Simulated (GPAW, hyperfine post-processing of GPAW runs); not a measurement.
# NaCrO2: isotropic lines and sites in a paramagnetic 23Na spectrum

Calculated values: DFT, revPBE+U, plane-wave PAW, GPAW setups, collinear spin, scalar-relativistic (GPAW), contact and point-dipole shifts scaled to 298 K with Θ = 0 K (a pure Curie law); spin-only moments, above the ordering temperature.

```cif
data_structure
_symmetry_space_group_name_H-M 'P 1'
_symmetry_Int_Tables_number 1
_cell_length_a 5.9816
_cell_length_b 2.9908
_cell_length_c 5.5306
_cell_angle_alpha 74.313
_cell_angle_beta 74.313
_cell_angle_gamma 60.000
_cell_volume 81.40
loop_
_atom_site_label
_atom_site_type_symbol
_atom_site_fract_x
_atom_site_fract_y
_atom_site_fract_z
_atom_site_occupancy
Cr1 Cr 0.00000 0.00000 0.00000 1
Cr2 Cr 0.50000 0.00000 0.00000 1
Na3 Na 0.25000 0.50000 0.50000 1
Na4 Na 0.75000 0.50000 0.50000 1
O5 O 0.13256 0.26527 0.20431 1
O6 O 0.63256 0.26527 0.20431 1
O7 O 0.36744 0.73473 0.79569 1
O8 O 0.86744 0.73473 0.79569 1
```

23Na MAS at 4.7 T (53.0 MHz), 20 kHz, 298 K; contact and dipolar shift alone, no orbital or quadrupolar part; lines under 1.5 % of the strongest are left out. NMR lines, with heights relative to the strongest:

```csv
position (ppm),intensity
-1267.2,4.6
-889.6,27
-511.9,100
-134.3,93
243.3,50
620.9,11
998.5,54
1376.1,34
1753.8,26
2131.4,10
2509.0,3.3
```

**Question.** Which lines are isotropic ones rather than spinning sidebands, and which Na atoms give them?

Sidebands are spaced by 378 ppm (the spinning rate over the resonance of 53.0 MHz). An isotropic line need not be the tallest: it is the area-weighted centre of its own family of sidebands, and the one that stays put when the rate is changed. Isotropic shifts: 243 ppm for atom 3 and the 1 atom equivalent to it (12 Cr through links of 92° (12) and 170° (6)), reduced anisotropy 1947 ppm.

Cost of the run (GPAW, SCF, revPBE+U, spin-polarised, NaCrO2, 8 atoms, k-mesh 7×7×7, cutoff 500 eV): 3.5 min of wall time on 4 MPI ranks of Arm Neoverse V1, shared host.

[Logs are printed without paths, hosts, clocks, repeated set-up lines and the standing remarks that a program may print on its own settings, such as how far it seeks lower states.]

[Hosts, paths, dates, database ids (printed as entryN), source tags and the programs' standing remarks are cut or masked in the printed files.]
